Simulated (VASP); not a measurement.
# Basis-set extrapolation of the G₀W₀ gap and valence-edge shift of CaO

The quasiparticle gap of a G₀W₀ calculation drifts slowly as empty bands are added, while the cost climbs steeply. Anyone who needs the gap of rock-salt CaO, or the position of its valence edge for alignment with another material, would like to know from two affordable runs what a third would give and where the series ends. The gap is indirect, from Γ to X. The starting structure of one or more of the runs came from the Crystallography Open Database.

| quantity | symbol | value | unit | origin |
| --- | --- | --- | --- | --- |
| k-point mesh of the calculation | $\mathbf{k}$ | 4×4×4 | – | setting of the run |
| band edges on the mesh: valence top, conduction bottom (fractional k); the true edges may lie off the mesh | $\mathbf{k}_v, \mathbf{k}_c$ | (0, 0, 0), (0.5, 0.5, 0) | – | computed [1] |
| Kohn-Sham gap on the mesh | $E_g^{KS}$ | 3.472 | eV | computed [1] |
| bands, run 1 | $N_1$ | 64 | – | setting of the run |
| screening cutoff, run 1 | $E^\chi_1$ | 100 | eV | setting of the run |
| quasiparticle gap on the mesh, run 1 | $E_{g,1}$ | 5.824 | eV | computed [1] |
| shift of the valence top, run 1 | $\Delta_{v,1}$ | −0.578 | eV | computed [1] |
| bands, run 2 | $N_2$ | 132 | – | setting of the run |
| screening cutoff, run 2 | $E^\chi_2$ | 160 | eV | setting of the run |
| quasiparticle gap on the mesh, run 2 | $E_{g,2}$ | 5.947 | eV | computed [1] |
| shift of the valence top, run 2 | $\Delta_{v,2}$ | −0.806 | eV | computed [1] |
| bands, run 3 | $N_3$ | 236 | – | setting of the run |
| screening cutoff, run 3 | $E^\chi_3$ | 240 | eV | setting of the run |

[1] Computed: VASP 6.6.1, plane waves and PAW, G0W0 on LDA.

## A student's solution (contains a mistake)

The shift of the valence top, quasiparticle less Kohn–Sham energy, follows $\Delta_v(N)=\Delta_{v,\infty}+b_v/N$. Between the two runs the variable $1/N$ changes by

$$\delta x=\frac1{N_1}-\frac1{N_2}=\frac1{64}-\frac1{132}=0.008049,$$

so the coefficient is

$$b_v=\frac{\Delta_{v,1}-\Delta_{v,2}}{\delta x}=\frac{-0.578+0.806}{0.008049}\ \text{eV}=28.3\ \text{eV}.$$

Run 2 has twice the bands of run 1, so I take it as converged: $\Delta_{v,\infty}=\Delta_{v,2}=-0.806$ eV. A third run should return the same value.

## Tutor: a 1/N tail is not finished after one doubling

The first two lines are right. The last contradicts them: with $b_v$ different from zero, the law leaves a remainder $b_v/N_2$ at run 2.

The size of that remainder could have been seen without any fit. For two runs $a$ and $b$ on a $1/N$ law, what remains after the larger one, divided by the step between them, is

$$\frac{1/N_b}{1/N_a-1/N_b}=\frac{N_a}{N_b-N_a}.$$

For 64 and 132 bands this is about 0.9. The valence edge has just moved by 0.228 eV, and nearly as much is still to come.

## Where the 1/N comes from

The part of the self-energy that depends on empty states is the correlation part. For a state $k$ it reads

$$\langle k|\Sigma_c|k\rangle=\sum_{n}^{\text{empty}}\sum_s\frac{|\langle n|w_s|k\rangle|^2}{\varepsilon_k-\varepsilon_n-\Omega_s}+(\text{occupied }n),$$

where $w_s$ is the Coulomb potential of the charge fluctuation that belongs to excitation $s$, of energy $\Omega_s$. The occupied terms die out at large wavenumber, because occupied orbitals are smooth.

**First approximation: high empty states are plane waves.** A high excitation lifts an electron from an occupied orbital $\varphi_j$ to a plane wave of wavenumber $G$, in a crystal of volume $V_{\rm cr}$. If $\varphi_j$ varies slowly on the scale $1/G$,

$$w_s(\mathbf r)\approx\frac{4\pi e^2}{G^2}\,\frac{\varphi_j^*(\mathbf r)\,e^{i\mathbf G\cdot\mathbf r}}{\sqrt{V_{\rm cr}}},\qquad \Omega_s\approx\frac{\hbar^2G^2}{2m}.$$

In the static screened part of $W$, two factors $1/G^2$ from the Coulomb potentials meet one from $1/\Omega_s$, which gives the fall as $1/G^6$.

**Second approximation: the state $n$ takes up nearly the whole recoil.** Then $\varepsilon_n\approx\hbar^2G^2/2m$ as well, and the denominator is $-\hbar^2G^2/m$. Completeness removes the sum over $n$, and the sum over $j$ gives the electron density $n(\mathbf r)$. With

$$\bar n_k=\int|\varphi_k(\mathbf r)|^2\,n(\mathbf r)\,d^3r,$$

the terms missing above a cutoff $G_c$ are

$$\delta\Sigma_k=-\int_{G>G_c}\frac{d^3G}{(2\pi)^3}\left(\frac{4\pi e^2}{G^2}\right)^2\frac{m\,\bar n_k}{\hbar^2G^2}
=-\frac{8me^4\bar n_k}{\hbar^2}\int_{G_c}^{\infty}\frac{G^2\,dG}{G^6}
=-\frac{8me^4\bar n_k}{3\hbar^2G_c^3}.$$

With $E_c=\hbar^2G_c^2/2m$, this is an error proportional to $E_c^{-3/2}$.

Counting plane-wave states in a cell of volume $V$ up to energy $E$ gives

$$N=\frac{V}{6\pi^2}\left(\frac{2mE}{\hbar^2}\right)^{3/2}.$$

If the highest band and the screening cutoff lie at the same energy, $G_c^3=6\pi^2N/V$ and

$$\delta\Sigma_k=-\frac{4}{9\pi^2}\,\frac{me^4}{\hbar^2}\,\frac{V\bar n_k}{N}.$$

The factor $me^4/\hbar^2$ is an energy and $V\bar n_k$ a pure number, as they should be. Another fixed ratio of the two energies changes only the prefactor, and so does the quasiparticle renormalisation factor; a fit absorbs both. If only one of the two is raised, the other still cuts off the sum and the result settles on a false plateau.

The missing terms are negative, so a truncated calculation puts each level too high and $b_k$ is positive. The gap has the coefficient $b=b_c-b_v$, with $b_c$ that of the conduction edge. The drift cancels only as far as the two edge states sample the same density.

## The working redone

The limit of the valence shift is

$$\Delta_{v,\infty}=\Delta_{v,2}-\frac{b_v}{N_2}=-0.806\ \text{eV}-\frac{28.3\ \text{eV}}{132}=-1.02\ \text{eV}.$$

For the gap, the same two steps give

$$b=\frac{E_{g,1}-E_{g,2}}{\delta x}=\frac{5.824-5.947}{0.008049}\ \text{eV}=-15.3\ \text{eV},$$

$$E_{g,\infty}=E_{g,2}-\frac{b}{N_2}=5.947\ \text{eV}+\frac{15.3\ \text{eV}}{132}=6.063\ \text{eV}.$$

For the third run, with 236 bands,

$$E_{g,3}=E_{g,\infty}+\frac{b}{N_3}=6.063\ \text{eV}-\frac{15.3\ \text{eV}}{236}=5.998\ \text{eV},$$

$$\Delta_{v,3}=\Delta_{v,\infty}+\frac{b_v}{N_3}=-1.02\ \text{eV}+\frac{28.3\ \text{eV}}{236}=-0.900\ \text{eV}.$$

The gap should therefore open from run 2 by

$$\delta=E_{g,3}-E_{g,2}=5.998\ \text{eV}-5.947\ \text{eV}=0.051\ \text{eV}.$$

The share of the valence edge's drift that is left in the gap is

$$\left|\frac{b}{b_v}\right|=\frac{15.3}{28.3}=0.54.$$

The valence top, mainly oxygen 2p, thus drifts about twice as fast as the conduction edge.

| step | symbol | value | unit |
| --- | --- | --- | --- |
| change of the variable between the runs | $\delta x$ | 0.008049 | – |
| coefficient for the gap | $b$ | −15.3 | eV |
| limit of the gap | $E_{g,\infty}$ | 6.063 | eV |
| coefficient for the valence edge | $b_v$ | 28.3 | eV |
| limit of the valence shift | $\Delta_{v,\infty}$ | −1.02 | eV |
| predicted gap of run 3 | $E_{g,3}$ | 5.998 | eV |
| predicted valence shift of run 3 | $\Delta_{v,3}$ | −0.900 | eV |
| predicted change from run 2 | $\delta$ | 0.051 | eV |
| share of the valence edge's drift that is left in the gap | $∣b/b_v∣$ | 0.54 | – |

## What the third run shows

The reference is the third G₀W₀ run itself, at the same level and on the same mesh. It tests the extrapolation, not the agreement of G₀W₀ with a measured gap.

| quantity | this estimate | held against | unit | estimate less reference |
| --- | --- | --- | --- | --- |
| gap, against run 3 | 5.998 | 6.063 (a) | eV | −0.065 |
| change from run 2 | 0.051 | 0.12 (a) | eV | −0.0690 |
| valence shift of run 3 | −0.900 | −0.972 (a) | eV | +0.072 |

(a) Full calculation, as in [1].

The signs are right, but the gap opened by more than twice the predicted step. The first two rows show the same miss; they differ only because the computed step is rounded to 0.12 eV. The computed gap of run 3 equals the limit predicted from runs 1 and 2. That is a coincidence and no confirmation: run 3 is still a finite basis, so the predicted limit is too low.

The error sits in the valence edge. Its shift was predicted 0.072 eV too high, which alone makes the gap 0.072 eV too small. The gap misses by 0.065 eV, so the conduction edge was off by only 0.007 eV.

Unequal growth of bands and cutoff is not the cause. From run 1 to run 2, $N$ and $(E^\chi)^{3/2}$ both roughly double; from run 2 to run 3, both grow by about 1.8.

What fails is the assumption that run 1 already lies on the $1/N$ line. Drawn through runs 2 and 3, the line for the valence edge has a coefficient of about 50 eV, well above the 28.3 eV from runs 1 and 2. The smallest run lies short of the asymptotic range. The first approximation of the derivation makes this plausible: at a cutoff of 100 eV, $1/G_c$ is roughly 0.2 Å, not small against the distance over which an oxygen 2p orbital varies. That this compactness singles out the valence edge is a conjecture.

## The next calculation

The two smaller runs predict 5.998 eV for run 3 and 6.063 eV for the complete basis, and both are too low. If the law holds from run 2 on, the ratio rule applied to runs 2 and 3 leaves about 1.3 times the last step of 0.12 eV, which puts the limit near 6.2 eV for these potentials and this mesh.

A fourth run should come next, with bands and cutoff again raised together, and the line drawn through the two largest runs. Compared with the limits worked from runs 1 and 2, it should raise the gap and lower the valence edge. It would also show whether the coefficient has stopped growing.

Measured cost of this study's runs, whether or not they are used above (VASP, CaO, 2 atoms), all on 4 MPI ranks of AMD EPYC 9R14 (Zen 4), shared host:

| run | level | k-mesh | cutoff | bands | screening cutoff | runs | wall time |
| --- | --- | --- | --- | --- | --- | --- | --- |
| SCF and bands | LDA | 8×8×8 to 10×10×10 | 460 eV to 640 eV | – | – | 4 | 6.6 to 11 s each |
| SCF and bands | PBE | 8×8×8 | 460 eV | – | – | 1 | 7 s |
| SCF and bands | r2SCAN | 8×8×8 | 460 eV | – | – | 1 | 30 s |
| cell relaxation | LDA | 8×8×8 | 520 eV | – | – | 2 | 3.2 to 7.2 s each |
| SCF | LDA | 4×4×4 to 8×8×8 | 440 eV to 460 eV | – | – | 4 | 1.6 to 2.4 s each |
| SCF and bands | HSE06 | 5×5×5 | 460 eV | – | – | 1 | 6.1 min |
| SCF and bands | PBE0 | 5×5×5 | 460 eV | – | – | 1 | 6.7 min |
| SCF and bands | – | 5×5×5 | 460 eV | – | – | 1 | 6.9 min |
| empty bands | LDA | 4×4×4 | 440 eV | – | – | 3 | 2.8 to 3.2 s each |
| G0W0 | LDA | 4×4×4 | 440 eV | 64 to 236 | 100 eV to 240 eV | 3 | 10 to 52 s each |

Each time is that of one step. Some steps read the files of earlier runs, which need not all be listed here.
